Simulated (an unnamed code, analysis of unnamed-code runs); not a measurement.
## V_H (site 1) in BeH2 (Ibam), charge 0

Aim: the structure, spin and electronic states of V_H (site 1) in BeH2 (Ibam) with charge 0. The model is a cell of 144 host atoms with 1 H taken out.

Calculated with the unnamed code; plane-wave PAW DFT, PBEsol; relaxation and single points of a defect supercell.

## (1) Set-up

The cell holds 143 atoms: 48 Be and 95 H. Cell: a = 12.225 Å, b = 12.225 Å, c = 12.225 Å, α = 141.9°, β = 88.5°, γ = 103.9°. It derives from BeH2 (space group Ibam). Nearest the centre at fractional (0.622, 0.447, 0.415): Be75 at 1.43 Å, Be73 at 1.44 Å, H115 at 2.13 Å, H10 at 2.32 Å, H102 at 2.33 Å, H84 at 2.38 Å, H89 at 2.41 Å, H87 at 2.48 Å.

Screening for the image-charge correction: ε∞ = (3.63, 3.74, 3.59), ε0 = (4.37, 5.16, 5.26), from a response run on this crystal (DFPT, PBEsol) at that run's own cell.

The cell's shortest repeat is 8.0 Å.

The run is spin-polarised, with the moment locked to 1 μB.

## (2) Relaxing the atoms, PBEsol

Each atom starts 0.03 Å or so off its site in a random direction. Forces are taken at the zone centre alone. The electron count is odd, so at least one spin is unpaired; this run locks the moment at 1 μB.

File q0_M1.relax_smeared/input.yaml:

```yaml
crystal:
  lattice:
    - [-1.99666308, 4.37867977, 3.76888608]
    - [1.99666308, -4.37867977, 3.76888608]
    - [1.99666308, 4.37867977, -3.76888608]
  atoms:
    - { symbol: Be, position: [0.25, 0.75, 0.5] }
    - { symbol: Be, position: [0.75, 0.25, 0.5] }
    - { symbol: Be, position: [0.1680935, 0.61872527, 0.78681877] }
    - { symbol: Be, position: [0.6680935, 0.88127473, 0.54936823] }
    - { symbol: Be, position: [0.3319065, 0.11872527, 0.45063177] }
    - { symbol: Be, position: [0.8319065, 0.38127473, 0.21318123] }
    - { symbol: H, position: [0.56444467, 0.39463165, 0.65108562] }
    - { symbol: H, position: [0.25645397, 0.08664095, 0.65108562] }
    - { symbol: H, position: [0.75645397, 0.10536835, 0.16981302] }
    - { symbol: H, position: [0.93555533, 0.58664095, 0.83018698] }
    - { symbol: H, position: [0.68027086, 0.24110983, 0.92138069] }
    - { symbol: H, position: [0.18027086, 0.25889017, 0.43916103] }
    - { symbol: H, position: [0.31972914, 0.75889017, 0.07861931] }
    - { symbol: H, position: [0.81972914, 0.74110983, 0.56083897] }
    - { symbol: H, position: [0.06444467, 0.41335905, 0.16981302] }
    - { symbol: H, position: [0.24354603, 0.89463165, 0.83018698] }
    - { symbol: H, position: [0.74354603, 0.91335905, 0.34891438] }
    - { symbol: H, position: [0.43555533, 0.60536835, 0.34891438] }
  supercell: [2, 2, 2]
  defects: [{ vacancy: 87 }]
basis:
  ecutwfc: 420
  xc_grid: 2
hamiltonian:
  xc: pbesol
kpoints:
  mp_grid: { grid: [1, 1, 1] }
magnetization:
  spin_polarized: true
  initial_magnetization: 1
  spin_locking: { lock_magnetization: hard }
scf:
  occupations: { method: fermi_dirac, width: 0.01 }
  max_iter: 100
output:
  forces: true
  charged_corrections: { epsilon: [3.63, 3.74, 3.59], static_epsilon: [4.37, 5.16, 5.26] }
relax:
  f_tol: 0.01
  max_steps: 80
  random_displacement: { amplitude: 0.03, seed: 8 }
checkpoint:
  write: "../q0_M1.relax_smeared.run"
  compress: false
  write_wavefunctions: true
  write_every: 100000
```

Started as:

```console
> dft run input.yaml --threads 4 --pin off --max-ram 7536MiB --backend cpu --events-out ev --progress --plain --runs-dir out
```

Numbers of over 12 decimals in the logs are rounded to 6 here.

The program printed:

```text
[... repeated set-up lines and file paths are left out, and long positions are rounded to six places ...]
Engine: dft, x86_64-unknown-linux-gnu
Pseudopotentials: kind: paw
Pseudopotential: Be, paw, valence charge 2, recommended cutoff 420 eV (normal), Be.paw
Pseudopotential: H, paw, valence charge 1, recommended cutoff 420 eV (normal), H.paw
Functional definition: PBEsol
  exchange = pbesol_x
  correlation = pbesol_c
Crystal: 143 atoms, lattice volume = 1054.414 Å³
Basis set: ecut = 420 eV, 20653 PW (Γ), exchange–correlation on 180×180×180 points (8 copies of the dense FFT grid, shifted against one another)
Bands: 239, of which v1, the nominal top of the filled ones, is band 96 counted from 1 (95 counted from 0)
Symmetry: 1 space group operations
k-points: 1
Non-local potential: Be, projectors of the file, l = 0: 2, l = 1: 2, l = 2: 1
Non-local potential: H, projectors of the file, l = 0: 2, l = 1: 1
PAW form: soft (Blöchl's): semilocal exchange-correlation on the pseudo side does not see the compensation charge
PAW frozen core: Be, regenerated for the run's functional, and the local potential with it (the file was generated under x = pbe(κ = 0.804, μ = 0.219515), c = pbe(β = 0.066725))
PAW one-centre angular grid: Be, 110 points (default); XC on 64 Gauss nodes
PAW one-centre angular grid: H, 110 points (default); XC on 64 Gauss nodes
Initial density: superposition of atomic densities (chi_scale 0.1, normalization cell, long waves kept (reshape's long-wave potential 0.02 eV rms))
Starting moments: Σ|m| = 1 μB on 143 of 143 sites
Initial wavefunctions: pseudopotential atomic-orbital guess
Functional: x = pbesol(κ = 0.804, μ = 0.123457), c = pbesol(β = 0.046)
SCF iter   1: F=—  HF=-5847.160326 eV  |F-HF|=—  |Δ(HF+E_count)|=         —  Δρ=4.38e-2 (↑4.31e-2 ↓4.38e-2)  dr2=6.82e1  dr2_m=9.46e-2  M=1.000 μB ∫|m|=1.028 μB  β_m=0.30  ethr=3.10e-3  ⟨swp⟩=10.0  Hψ=3308  notcnv=0  defer=35
preconditioner: auto → Resta (q_TF=auto, 2.052 Å⁻¹)  ε∞=2.6  [insulator: Δε(μ)=1.481 eV  Ē_g=12.352 eV  σ=0.010 eV  W_gap=1.00  n_scr=150 (ndim 8)  ℏωp=15.8 eV  f_vac=0.000  D(μ)=0.00/eV (n_scr^D=0)  ε∞_Penn≈2.6]
spin=Collinear: Resta preconditioning applied to the charge; magnetization (m = ρ↑ − ρ↓) channel mixes plain (no charge-response kernel on spin).
SCF iter   2: F=—  HF=-5835.243367 eV  |F-HF|=—  |Δ(HF+E_count)|=    1.19e1  Δρ=3.05e-2 (↑3.00e-2 ↓3.05e-2)  dr2=3.46e1  dr2_m=5.43e-2  M=1.000 μB ∫|m|=1.025 μB  β_m=0.65  ethr=3.10e-3  ⟨swp⟩=3.0  Hψ=753  notcnv=0  defer=233
SCF iter   3: F=—  HF=-5823.498163 eV  |F-HF|=—  |Δ(HF+E_count)|=    1.17e1  Δρ=2.20e-3 (↑2.20e-3 ↓2.15e-3)  dr2=1.21e-1  dr2_m=3.91e-4  M=1.000 μB ∫|m|=1.060 μB  β_m=0.82  ethr=3.10e-3  ⟨swp⟩=2.0  Hψ=585  notcnv=0  defer=246
SCF iter   4: F=—  HF=-5823.588878 eV  |F-HF|=—  |Δ(HF+E_count)|=   9.07e-2  Δρ=4.41e-4 (↑4.41e-4 ↓4.35e-4)  dr2=9.54e-3  dr2_m=2.51e-5  M=1.000 μB ∫|m|=1.063 μB  β_m=0.91  ethr=6.34e-5  ⟨swp⟩=2.5  Hψ=714  notcnv=0  defer=276
SCF iter   5: F=—  HF=-5823.600740 eV  |F-HF|=—  |Δ(HF+E_count)|=   1.19e-2  Δρ=5.79e-5 (↑5.65e-5 ↓5.79e-5)  dr2=1.64e-4  dr2_m=8.53e-7  M=1.000 μB ∫|m|=1.065 μB  β_m=0.96  ethr=5.00e-6  ⟨swp⟩=2.0  Hψ=404  notcnv=0  defer=276
SCF iter   6: F=—  HF=-5823.600895 eV  |F-HF|=—  |Δ(HF+E_count)|=   1.55e-4  Δρ=1.48e-5 (↑1.47e-5 ↓1.48e-5)  dr2=1.73e-5  dr2_m=2.50e-8  M=1.000 μB ∫|m|=1.065 μB  β_m=0.93  ethr=8.58e-8  ⟨swp⟩=2.0  Hψ=394  notcnv=0  defer=276
SCF iter   7: F=-5823.600905 eV  HF=-5823.600904 eV  |F-HF|=3.41e-7  |Δ(HF+E_count)|=   9.20e-6  Δρ=2.65e-6 (↑2.65e-6 ↓2.65e-6)  dr2=3.14e-7  dr2_m=1.92e-9  M=1.000 μB ∫|m|=1.065 μB  ethr=1.31e-9  ⟨swp⟩=3.0  Hψ=868  notcnv=0
SCF 1 converged in 7 iterations: F = -5823.600905 eV  dr2 = 3.14e-7
  greatest PAW one-centre occupation: 0.380 electrons in one spin orbital (limit 2), on the Be atom at site 72 (counted from 0), in its partial waves of l = 0
relax step   1: F+E_penalty+E_count = -5823.60090476 eV  Δ(F+E_penalty+E_count) = +0.000e0 eV  max|allowed force component| = 7.983e-1 eV/Å  Δτ_max = 0.0000 Å  (7 SCF iters, dr2 threshold 2.50e-6 eV, accepted)
[... the SCF cycles and remarks between the steps are left out from here to the last step ...]
relax step   2: F+E_penalty+E_count = -5824.16615763 eV  Δ(F+E_penalty+E_count) = -5.653e-1 eV  max|allowed force component| = 3.543e-1 eV/Å  Δτ_max = 0.0561 Å  (5 SCF iters, dr2 threshold 3.98e-5 eV, accepted)
relax step   3: F+E_penalty+E_count = -5824.29278710 eV  Δ(F+E_penalty+E_count) = -1.266e-1 eV  max|allowed force component| = 2.073e-2 eV/Å  Δτ_max = 0.1676 Å  (6 SCF iters, dr2 threshold 7.85e-6 eV, accepted)
relax step   4: F+E_penalty+E_count = -5824.29530987 eV  Δ(F+E_penalty+E_count) = -2.523e-3 eV  max|allowed force component| = 2.772e-2 eV/Å  Δτ_max = 0.0494 Å  (6 SCF iters, accepted)
relax step   5: F+E_penalty+E_count = -5824.29558996 eV  Δ(F+E_penalty+E_count) = -2.801e-4 eV  max|allowed force component| = 1.316e-2 eV/Å  Δτ_max = 0.0174 Å  (6 SCF iters, accepted)
SCF iter   1: F=—  HF=-5824.295872 eV  |F-HF|=—  |Δ(HF+E_count)|=         —  Δρ=1.19e-4 (↑1.12e-4 ↓1.19e-4)  dr2=3.47e-4  dr2_m=2.91e-6  M=1.000 μB ∫|m|=1.069 μB  β_m=0.30  ethr=1.91e-6  ⟨swp⟩=5.0  Hψ=982  notcnv=0  defer=276
SCF iter   2: F=—  HF=-5824.295833 eV  |F-HF|=—  |Δ(HF+E_count)|=   3.95e-5  Δρ=8.45e-5 (↑7.88e-5 ↓8.45e-5)  dr2=1.72e-4  dr2_m=1.67e-6  M=1.000 μB ∫|m|=1.069 μB  β_m=0.65  ethr=1.82e-7  ⟨swp⟩=1.0  Hψ=550  notcnv=0  defer=276
SCF iter   3: F=—  HF=-5824.295814 eV  |F-HF|=—  |Δ(HF+E_count)|=   1.86e-5  Δρ=3.07e-6 (↑2.81e-6 ↓3.07e-6)  dr2=2.49e-7  dr2_m=3.14e-8  M=1.000 μB ∫|m|=1.069 μB  β_m=0.69  ethr=9.02e-8  ⟨swp⟩=2.0  Hψ=377  notcnv=0  defer=276
SCF iter   4: F=—  HF=-5824.295694 eV  |F-HF|=—  |Δ(HF+E_count)|=   1.20e-4  Δρ=1.16e-6 (↑1.16e-6 ↓1.06e-6)  dr2=2.59e-8  dr2_m=4.99e-9  M=1.000 μB ∫|m|=1.069 μB  β_m=0.84  ethr=5.24e-11  ⟨swp⟩=3.5  Hψ=869  notcnv=0
SCF iter   5: F=-5824.295694 eV  HF=-5824.295694 eV  |F-HF|=8.62e-10  |Δ(HF+E_count)|=   3.91e-8  Δρ=1.68e-7 (↑1.44e-7 ↓1.68e-7)  dr2=5.53e-10  dr2_m=1.28e-10  M=1.000 μB ∫|m|=1.069 μB  ethr=1.36e-11  ⟨swp⟩=1.0  Hψ=879  notcnv=0
SCF 6 converged in 5 iterations: F = -5824.295694 eV  dr2 = 5.53e-10
relax step   6: F+E_penalty+E_count = -5824.29569446 eV  Δ(F+E_penalty+E_count) = -1.045e-4 eV  max|allowed force component| = 2.506e-3 eV/Å  Δτ_max = 0.0086 Å  (5 SCF iters, accepted)
NSCF: frozen V_eff on 1 k-points
the band table was solved once a step of the walk had ended and its energy, with any forces and stress, was formed, with the checks that follow a solve (2488 applications of the Hamiltonian). They found nothing against the state; [...]
SCF converged after 5 iterations
Magnetization: 1.0000 μB (96.0000 up, 95.0000 down)
Absolute magnetization: 1.0699 μB (∫|ρ↑−ρ↓|, with the PAW one-centre terms)
Spin contamination: 0.0024 ħ² per cell (⟨S²⟩ above its minimum at these occupations)
Per-site moments (μB) at R_I (Å): [(4.5173380653367174e-5, 0.591029), (-7.134917913709175e-5, 0.590894), (2.9405044481844394e-6, 0.585601), [... 140 left out ...]
Free energy (F): -5824.295694 eV
Harris-Foulkes:  -5824.295694 eV  (|F-HF|=8.62e-10)
Internal energy: -5824.295694 eV  (E = F + TS)
E sigma→0 (E₀):  -5824.295694 eV
Fermi energy:    2.086501 (↑ 2.665982, ↓ 0.917901) eV
--- Per-component energies (eV) ---
  E_band       = -663.976736
  E_kinetic    = 2274.302895
  E_local      = -2065.236572  (includes V_loc(G=0)·N_el)
  E_nonlocal   = 368.791778
  E_hartree    = 475.195382
  E_xc         = -1759.528280
  E_vxc        = -2063.330317  (∫ρ·V_xc dr)
  E_paw        = -2796.841213  (= ΣΔE_a)
  E_vpaw       = -128.770918  (= ΣTr[D̂ρ^β])
  E_aug_tail   = -0.124351  (compensation charges beyond the density's cutoff)
  E_ewald      = -2321.312837
  E_core_change = 0.457504  (= ΣΔE_core)
  E_smearing   = -0.000000  (= −TS)
  E_closure    = -0.000000  (closes the sum)
  Σ components = -5824.295694   (vs F -5824.295694, Δ=0.00e0)
--- Forces (eV/Å), atoms counted from 1 ---
  atom   1  Be    -0.00011172     0.00015037    -0.00016732
  atom   2  Be     0.00007406     0.00077710     0.00144230
  [... 7 atoms left out ...]
  atom  10  H     -0.00037094    -0.00018275    -0.00044454
  [... 62 atoms left out ...]
  atom  73  Be     0.00033203     0.00151497     0.00073204
  [... 1 atom left out ...]
  atom  75  Be    -0.00200018    -0.00021204    -0.00250599
  [... 8 atoms left out ...]
  atom  84  H     -0.00009331    -0.00081219     0.00029663
  [... 2 atoms left out ...]
  atom  87  H      0.00140812     0.00148544    -0.00069515
  [... 1 atom left out ...]
  atom  89  H     -0.00038573    -0.00107740     0.00052475
  [... 12 atoms left out ...]
  atom 102  H      0.00033243    -0.00116747     0.00102961
  [... 12 atoms left out ...]
  atom 115  H     -0.00106606    -0.00029027     0.00001648
  [... 21 atoms left out ...]
  atom 137  H     -0.00087931    -0.00018879     0.00017199
  [... 5 atoms left out ...]
  atom 143  H      0.00013150    -0.00044764    -0.00026230
  max |Σ_I F_I| component: 6.15e-6 eV/Å
--- Band table (eV) ---
  k-point 0 ↑: bands = ["-8.1268", "-7.2874", "-7.2852", "-7.2700", [... 231 left out ...] "12.5196", "12.5236", "12.8628", "12.9695"]
  k-point 0 ↓: bands = ["-8.1139", "-7.2834", "-7.2778", "-7.2628", [... 231 left out ...] "12.5376", "12.5787", "12.8769", "12.9889"]
--- Relaxed structure (6 steps of the walk, 6 accepted, 0 SCFs on fresh bases) ---
  F+E_penalty+E_count = -5824.29569446 eV   max|allowed force component| = 2.506e-3 eV/Å
  atoms:
    - { symbol: Be, position: [0.125581, 0.374900, 0.250450] }
    - { symbol: Be, position: [0.376525, 0.125899, 0.251283] }
    [... 7 atoms left out ...]
    - { symbol: H, position: [0.470175, 0.291749, 0.416847] }
    [... 62 atoms left out ...]
    - { symbol: Be, position: [0.621811, 0.367290, 0.240520] }
    [... 1 atom left out ...]
    - { symbol: Be, position: [0.582711, 0.302804, 0.383992] }
    [... 8 atoms left out ...]
    - { symbol: H, position: [0.591978, 0.127487, 0.215767] }
    [... 2 atoms left out ...]
    - { symbol: H, position: [0.530461, 0.205362, 0.072555] }
    [... 1 atom left out ...]
    - { symbol: H, position: [0.717536, 0.300576, 0.179976] }
    [... 12 atoms left out ...]
    - { symbol: H, position: [0.670744, 0.396704, 0.534096] }
    [... 12 atoms left out ...]
    - { symbol: H, position: [0.631841, 0.544198, 0.330080] }
    [... 21 atoms left out ...]
    - { symbol: H, position: [0.593023, 0.634156, 0.719137] }
    [... 5 atoms left out ...]
    - { symbol: H, position: [0.718552, 0.804088, 0.676862] }
```

Run time: 54 s. Hardware: 4 threads of Intel Xeon Platinum 8488C (Sapphire Rapids), shared host; peak memory 2 GiB.

Relaxation path:

```tsv
step	energy less that of the first step (eV)	largest force component (eV/Å)
1	0.0000	0.7983
2	-0.5653	0.3543
3	-0.6919	0.0207
4	-0.6944	0.0277
5	-0.6947	0.0132
6	-0.6948	0.0025
```

The atoms that moved most (Å, from the sites as typed, ahead of the random displacement, the mean shift of all atoms taken out):

```tsv
atom	dx	dy	dz	length
H102	0.008	-0.101	0.249	0.269
H87	-0.044	-0.112	0.068	0.138
H133	-0.086	-0.078	0.018	0.117
H89	0.018	0.065	-0.061	0.091
Be130	-0.031	-0.045	0.059	0.081
Be73	-0.052	-0.043	-0.013	0.069
Be75	-0.055	-0.037	0.009	0.067
H29	0.003	0.029	-0.058	0.065
```

The largest force component ends at 0.0025 eV/Å, within the tolerance of 0.01 eV/Å. The energy fell by 0.69 eV, counted from the randomly displaced start.

Neighbours of the ideal centre at the end:

```tsv
atom	distance (Å)
Be75	1.429
Be73	1.492
H115	2.088
H102	2.121
H10	2.329
H89	2.360
H84	2.394
H137	2.473
```

[end of part 1 of 2]

[Logs are printed without paths, hosts, clocks, repeated set-up lines and the standing remarks that a program may print on its own settings, such as how far it seeks lower states.]

[Hosts, paths, dates, database ids (printed as entryN), source tags and the programs' standing remarks are cut or masked in the printed files.]

[A defect's name tells the site on which it was built; relaxed atoms can leave that site.]

[For some hosts the program warned that the k-mesh of the response run may be too coarse for force constants and the static dielectric constant; such warnings are not shown here.]
